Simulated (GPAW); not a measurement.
**Quasiparticle gap of Be2C (Fm-3m) in GPAW**

How does a plane-wave GW calculation on Be2C (Fm-3m) run from the first input to the gap?

Calculated with GPAW 26.7.0; PBE and many-body steps on it, plane waves.

Report form: the programs' logs are mostly left out.

The database entry behind the starting cell differs from later determinations by our own check (0.1 to 0.3 % short, probably kX units), so it need not match the best structure at ambient conditions.

## 1. Starting point

It takes space group Fm-3m (No. 225, cubic). The conventional cell has a = 4.330 Å, b = 4.330 Å, c = 4.330 Å, α = 90.00°, β = 90.00°, γ = 90.00°. Be has 4 C at 1.87 Å nearest. Nearest to C lie 8 Be at 1.87 Å. Farther neighbours are not listed.

The cell and positions come from the Crystallography Open Database and are kept as given unless a step says otherwise.

## 2. Ground state

This step: GPAW 26.7.0; DFT, PBE, plane waves, PAW.

The ground-state density comes first.

Input file run.py:

```python
import json
import numpy as np
from gpaw.mpi import world
from ase import Atoms
from gpaw import GPAW, PW, FermiDirac

atoms = Atoms(['Be', 'Be', 'C'],
    cell=[[0.0000000000, 2.1650000000, 2.1650000000],
      [2.1650000000, 0.0000000000, 2.1650000000],
      [2.1650000000, 2.1650000000, 0.0000000000]],
    scaled_positions=[[0.2500000000, 0.2500000000, 0.2500000000],
      [0.7500000000, 0.7500000000, 0.7500000000],
      [0.0000000000, 0.0000000000, 0.0000000000]],
    pbc=(True, True, True))
calc = GPAW(mode=PW(600),
    xc='PBE',
    kpts={'size': (10, 10, 10), 'gamma': True},
    occupations=FermiDirac(0.001),
    nbands=-7,
    convergence={'density': 1e-6, 'bands': -3},
    maxiter=100,
    txt='gs.txt')
atoms.calc = calc
res = {'energy': atoms.get_potential_energy()}
kpts = calc.get_ibz_k_points()
res['kpts'] = kpts
res['eigenvalues'] = [calc.get_eigenvalues(kpt=k) for k in range(len(kpts))]
res['n_electrons'] = calc.get_number_of_electrons()
calc.write('gs.gpw')

if world.rank == 0:
    with open('result.json', 'w') as f:
        json.dump(res, f, default=lambda x: x.tolist())
```

The run is started by

```
mpirun -n 4 gpaw python run.py
```

It took 7.7 s on 4 MPI ranks of AMD EPYC 7R43, shared host; peak memory 0.63 GiB; 29 s of CPU time.

Numbers from this step:

```
total energy               : -17.25 eV
gap                        : 1.161 eV
k of the valence top       : 0, 0, 0
k of the conduction bottom : 0.5, 0.5, 0
least direct gap           : 4.109 eV
```

The gap is indirect, with the least direct gap 2.95 eV higher.

## 3. Bands along the symmetry lines

The cheap functional maps the bands first; the places of the edges decide which points the dearer methods must see.

Input file run.py:

```python
import json
import numpy as np
from gpaw.mpi import world
from gpaw import GPAW

path = [[0.000000, 0.000000, 0.000000],
    [0.062500, 0.000000, 0.062500],
    [0.125000, 0.000000, 0.125000],
    [0.187500, 0.000000, 0.187500],
    [0.250000, 0.000000, 0.250000],
    [0.312500, 0.000000, 0.312500],
    [0.375000, 0.000000, 0.375000],
    [0.437500, 0.000000, 0.437500],
    [0.500000, 0.000000, 0.500000],
    [0.515625, 0.031250, 0.515625],
    [0.531250, 0.062500, 0.531250],
    [0.546875, 0.093750, 0.546875],
    [0.562500, 0.125000, 0.562500],
    [0.578125, 0.156250, 0.578125],
    [0.593750, 0.187500, 0.593750],
    [0.609375, 0.218750, 0.609375],
    [0.625000, 0.250000, 0.625000],
    [0.375000, 0.375000, 0.750000],
    [0.328125, 0.328125, 0.656250],
    [0.281250, 0.281250, 0.562500],
    [0.234375, 0.234375, 0.468750],
    [0.187500, 0.187500, 0.375000],
    [0.140625, 0.140625, 0.281250],
    [0.093750, 0.093750, 0.187500],
    [0.046875, 0.046875, 0.093750],
    [0.000000, 0.000000, 0.000000],
    [0.062500, 0.062500, 0.062500],
    [0.125000, 0.125000, 0.125000],
    [0.187500, 0.187500, 0.187500],
    [0.250000, 0.250000, 0.250000],
    [0.312500, 0.312500, 0.312500],
    [0.375000, 0.375000, 0.375000],
    [0.437500, 0.437500, 0.437500],
    [0.500000, 0.500000, 0.500000],
    [0.500000, 0.468750, 0.531250],
    [0.500000, 0.437500, 0.562500],
    [0.500000, 0.406250, 0.593750],
    [0.500000, 0.375000, 0.625000],
    [0.500000, 0.343750, 0.656250],
    [0.500000, 0.312500, 0.687500],
    [0.500000, 0.281250, 0.718750],
    [0.500000, 0.250000, 0.750000],
    [0.500000, 0.218750, 0.718750],
    [0.500000, 0.187500, 0.687500],
    [0.500000, 0.156250, 0.656250],
    [0.500000, 0.125000, 0.625000],
    [0.500000, 0.093750, 0.593750],
    [0.500000, 0.062500, 0.562500],
    [0.500000, 0.031250, 0.531250],
    [0.500000, 0.000000, 0.500000]]
calc = GPAW('gs.gpw').fixed_density(kpts=path,
    symmetry='off',
    nbands=14,
    convergence={'bands': 10},
    txt='bands.txt')
res = {}
kpts = calc.get_ibz_k_points()
res['kpts'] = kpts
res['eigenvalues'] = [calc.get_eigenvalues(kpt=k) for k in range(len(kpts))]
res['n_electrons'] = calc.get_number_of_electrons()

if world.rank == 0:
    with open('result.json', 'w') as f:
        json.dump(res, f, default=lambda x: x.tolist())
```

The run is started by

```
mpirun -n 4 gpaw python run.py
```

Run time: 7.3 s. Hardware: 4 MPI ranks; peak memory 0.64 GiB.

This step gave:

```yaml
gap: 1.161 eV
k_of_the_valence_top: 0, 0, 0
k_of_the_conduction_bottom: 0.5, 0, 0.5
least_direct_gap: 4.109 eV
```

The gap is 1.161 eV, as in the run before at this level.

The electronic bands at the labelled points (eV, zero at the top of the highest filled band; v1 is the highest filled band, c1 the lowest empty one):

| point | v4 | v3 | v2 | v1 | c1 | c2 | c3 | c4 |
| --- | --- | --- | --- | --- | --- | --- | --- | --- |
| Γ | -15.07 | 0.00 | 0.00 | 0.00 | 4.11 | 4.11 | 4.11 | 6.72 |
| halfway | -13.77 | -3.16 | -3.12 | -3.12 | 4.12 | 4.90 | 8.46 | 8.46 |
| X | -11.44 | -6.79 | -4.75 | -4.75 | 1.16 | 5.74 | 13.26 | 13.26 |
| halfway | -11.36 | -6.67 | -5.57 | -4.56 | 2.02 | 6.34 | 12.74 | 12.77 |
| U | -11.28 | -6.87 | -6.31 | -4.00 | 3.30 | 8.31 | 11.55 | 11.59 |
| jump to K | -11.28 | -6.87 | -6.31 | -4.00 | 3.30 | 8.31 | 11.55 | 11.59 |
| halfway | -13.61 | -5.07 | -3.62 | -1.10 | 5.87 | 6.25 | 7.70 | 8.21 |
| Γ | -15.07 | 0.00 | 0.00 | 0.00 | 4.11 | 4.11 | 4.11 | 6.72 |
| halfway | -14.08 | -4.84 | -1.17 | -1.17 | 5.47 | 5.47 | 6.16 | 8.60 |
| L | -12.19 | -8.74 | -1.84 | -1.84 | 5.00 | 5.00 | 7.00 | 9.81 |
| halfway | -11.74 | -8.06 | -4.13 | -3.40 | 5.16 | 6.59 | 9.77 | 10.64 |
| W | -11.11 | -6.28 | -5.92 | -5.92 | 5.73 | 8.13 | 9.55 | 9.55 |
| halfway | -11.29 | -6.56 | -5.59 | -5.14 | 2.95 | 6.80 | 11.19 | 13.15 |
| X | -11.44 | -6.79 | -4.75 | -4.75 | 1.16 | 5.74 | 13.26 | 13.26 |

## 4. Empty states on the mesh, 6×6×6 mesh, 74 bands

The sums over transitions need many empty states on a uniform mesh; this step solves for them.

Input file run.py:

```python
import json
import numpy as np
from gpaw.mpi import world
from gpaw import GPAW

calc = GPAW('gs.gpw').fixed_density(kpts={'size': (6, 6, 6), 'gamma': True},
    parallel={'domain': 1, 'band': 1},
    txt='nscf.txt')
calc.diagonalize_full_hamiltonian(nbands=74)
calc.write('full.gpw', mode='all')
res = {}
kpts = calc.get_ibz_k_points()
res['kpts'] = kpts
res['eigenvalues'] = [calc.get_eigenvalues(kpt=k) for k in range(len(kpts))]
res['n_electrons'] = calc.get_number_of_electrons()

if world.rank == 0:
    with open('result.json', 'w') as f:
        json.dump(res, f, default=lambda x: x.tolist())
```

The run is started by

```
mpirun -n 4 gpaw python run.py
```

Wall time 8.2 s (4 MPI ranks); peak memory 0.63 GiB.

This step gave:

| Quantity | Value |
| --- | --- |
| gap | 1.161 eV |
| k of the valence top | 0, 0, 0 |
| k of the conduction bottom | 0.5, 0.5, 0 |
| least direct gap | 4.109 eV |
| k points computed | 16 |
| lowest point of the top converged band, above the valence top | 113.6616 eV |

On this mesh the gap is 1.161 eV.

## 5. Screening and self-energy, 6×6×6 mesh, 64 bands, screening to 125 eV

Now the one-shot GW correction: screening in the RPA, then the self-energy of the levels asked for.

This step: G0W0 on PBE, plane waves, PAW.

Input file run.py:

```python
import json
import numpy as np
from gpaw.mpi import world
from gpaw.response.g0w0 import G0W0

gw = G0W0('full.gpw',
    filename='gw',
    kpts=[0, 12],
    bands=(2, 6),
    ecut=125,
    nbands=64,
    integrate_gamma='WS',
    ppa=True)
gw.calculate()
res = {mode: {k: v for k, v in r.items() if k != 'sigma_eskwn'}
       for mode, r in gw.all_results.items()}

if world.rank == 0:
    with open('result.json', 'w') as f:
        json.dump(res, f, default=lambda x: x.tolist())
```

The run is started by

```
mpirun -n 4 gpaw python run.py
```

Elapsed: 46 s, on 4 MPI ranks; peak memory 0.94 GiB; 2.8 min of CPU time.

This step gave:

```
G0W0 gap on the points computed              : 1.825 eV
least direct G0W0 gap on the computed points : 5.128 eV
Z at the valence top                         : 0.8038
Z at the conduction bottom                   : 0.8265
starting gap on the mesh                     : 1.161 eV
k of the valence top                         : 0, 0, 0
k of the conduction bottom                   : 0.5, 0.5, 0
```

The gap on the mesh goes from 1.16 eV to 1.83 eV, a correction of +0.66 eV.

Limits: finite bands, cutoff and mesh. v1 is the top filled band, c1 the lowest empty one. Levels before and after the correction, in eV, zero at the valence-band top of each column:

|  | conduction bottom | valence top |
| --- | --- | --- |
| Kohn-Sham | 1.16 | 0.00 |
| G0W0 | 1.83 | 0.00 |

|  | level | energy (eV) |
| --- | --- | --- |
| Kohn-Sham | Γ v2-v1 | 0.000 |
| Kohn-Sham | Γ c1-c2 | 4.109 |
| Kohn-Sham | (0.5 0.5 0) v2-v1 | -4.746 |
| Kohn-Sham | (0.5 0.5 0) c1 | 1.161 |
| Kohn-Sham | (0.5 0.5 0) c2 | 5.743 |
| G0W0 | Γ v2-v1 | 0.000 |
| G0W0 | Γ c1-c2 | 5.128 |
| G0W0 | (0.5 0.5 0) v2-v1 | -5.116 |
| G0W0 | (0.5 0.5 0) c1 | 1.825 |
| G0W0 | (0.5 0.5 0) c2 | 6.568 |

## 6. Where the time went

Times are wall times on 4 MPI ranks of AMD EPYC 7R43, shared host, good to a factor of about two.

| step | time | share | memory (GiB) |
| --- | --- | --- | --- |
| ground state | 7.7 s | 11 % | 0.63 |
| bands along the symmetry lines | 7.3 s | 11 % | 0.64 |
| empty states on the mesh | 8.2 s | 12 % | 0.63 |
| screening and self-energy | 46 s | 66 % | 0.94 |

## 7. Outcome

```json
{"PBE gap": "1.16 eV, indirect", "G0W0 gap on the mesh": "1.83 eV", "GW settings": "6×6×6 mesh, 64 bands, screening to 125 eV, Godby-Needs plasmon pole", "known limits": "not at the basis limit"}
```

**Reading.** G0W0 moves the gap on the mesh from 1.16 eV to 1.83 eV (+0.66 eV), with Z of 0.80 and 0.83 at the edges. Only 2 of the mesh's irreducible points were corrected, so a valley elsewhere could overtake. The dearest step here is «screening and self-energy». Bands and cutoff are finite, so the gap is not at the basis limit. The miss can reach some tenths of an eV and take either sign; the mesh is an error of its own. These stock PAW sets were not made for GW. In the G0W0 run levels were corrected at 2 k points alone, so a gap called «on the mesh» is the least over those, and an edge elsewhere would be missed.

[Paths, hosts, dates, memory and timing lines, banners, echoed tables and standing remarks are left out of the program output.]

[Logs are printed without paths, hosts, clocks, repeated set-up lines and the standing remarks that a program may print on its own settings, such as how far it seeks lower states.]

[Runs of the session that timed out or met a known fault of the program may be left out.]

[Hosts, paths, dates, database ids (printed as entryN), source tags and the programs' standing remarks are cut or masked in the printed files.]
